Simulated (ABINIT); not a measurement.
A series of runs on BN (Qingsongite).

The structure is cubic, space group F-43m (No. 216). The conventional cell has a = 3.615 Å, b = 3.615 Å, c = 3.615 Å, α = 90.00°, β = 90.00°, γ = 90.00°. B has 4 N at 1.57 Å nearest. Nearest to N lie 4 B at 1.57 Å. Farther neighbours and most contacts between anions are not listed.

```xyz
2
Lattice="0.0000 1.8075 1.8075 1.8075 0.0000 1.8075 1.8075 1.8075 0.0000" Properties=species:S:1:pos:R:3 pbc="T T T"
B     0.0000    0.0000    0.0000
N     0.9037    0.9038    0.9037
```

The cell and positions come from the Crystallography Open Database and are kept as given unless a step says otherwise.

G0W0 on PBE (8×8×8 mesh, Godby-Needs plasmon pole), bands and screening cutoff raised together. Program: ABINIT 10.8.3.

```tsv
run	1000 / bands	G0W0 gap (eV)
303 bands, screening to 598.7 eV	3.3	6.157
210 bands, screening to 466.9 eV	4.762	6.135
94 bands, screening to 269.4 eV	10.64	6.041
63 bands, screening to 203.5 eV	15.87	5.958
41 bands, screening to 149.7 eV	24.39	5.910
```

Q: Fit the values against 1000 / bands by a straight line and predict the withheld run, 143 bands, screening to 359.2 eV (1000 / bands = 6.993). How good is the prediction?

Least squares: the means are x = 11.79 and y = 6.040 eV; Σ(x − x̄)(y − ȳ) = -3.635 and Σ(x − x̄)² = 298.2, so the slope is -0.01219.

G0W0: 6.184 −0.01219 x eV, with an r.m.s. residual of 0.020 eV. It predicts 6.099 eV; the run gave 6.098 eV, a miss of −0.001 eV, 0 % of the range of the series. The miss is well under the scatter of the fit, which is partly luck.

With all rows in place the slope between neighbours lies between -0.01658 and -0.005636, so the series is no line and its intercept is not to be trusted; the two rows nearest to it give 6.207 eV.

Limits: not at the basis limit.

Measured cost of this study's runs, whether or not they are used above (ABINIT, PBE, BN, 2 atoms, cutoff 36 Ha), all on 4 MPI ranks of Arm Neoverse V1, shared host:

| run | k-mesh | bands | screening cutoff | frequencies | wall time |
| --- | --- | --- | --- | --- | --- |
| SCF | 10×10×10 | – | – | – | 5.1 s |
| states at fixed density | 8×8×8 | 311 | – | – | 9.7 s |
| screening | 8×8×8 | 41 | 5.5 Ha | plasmon pole | 32 s |
| G0W0 self-energy | 8×8×8 | 41 | 5.5 Ha | plasmon pole | 4.3 s |
| screening | 8×8×8 | 63 | 7.5 Ha | plasmon pole | 38 s |
| G0W0 self-energy | 8×8×8 | 63 | 7.5 Ha | plasmon pole | 5.3 s |
| screening | 8×8×8 | 94 | 9.9 Ha | plasmon pole | 71 s |
| G0W0 self-energy | 8×8×8 | 94 | 9.9 Ha | plasmon pole | 14 s |
| screening | 8×8×8 | 143 | 13.2 Ha | plasmon pole | 4.6 min |
| G0W0 self-energy | 8×8×8 | 143 | 13.2 Ha | plasmon pole | 43 s |
| screening | 8×8×8 | 210 | 17.2 Ha | plasmon pole | 9.6 min |
| G0W0 self-energy | 8×8×8 | 210 | 17.2 Ha | plasmon pole | 2.5 min |
| screening | 8×8×8 | 303 | 22 Ha | plasmon pole | 20 min |
| G0W0 self-energy | 8×8×8 | 303 | 22 Ha | plasmon pole | 7.3 min |

Each time is that of one step. Some steps read the files of earlier runs, which need not all be listed here.

[Paths, hosts, dates, memory and timing lines, banners, echoed tables and standing remarks are left out of the program output.]

[Logs are printed without paths, hosts, clocks, repeated set-up lines and the standing remarks that a program may print on its own settings, such as how far it seeks lower states.]

[Runs of the session that timed out or met a known fault of the program may be left out.]

[Hosts, paths, dates, database ids (printed as entryN), source tags and the programs' standing remarks are cut or masked in the printed files.]

[G0W0 gaps are taken among the corrected bands and points alone; a level outside them can change the order at an edge.]

[Where the unnamed code stands beside ABINIT at settings called matched, ABINIT's density can come from a denser mesh and the files from another edition; pairs whose starting gaps differed by over 0.03 eV were left out, so agreement reads better than it is.]
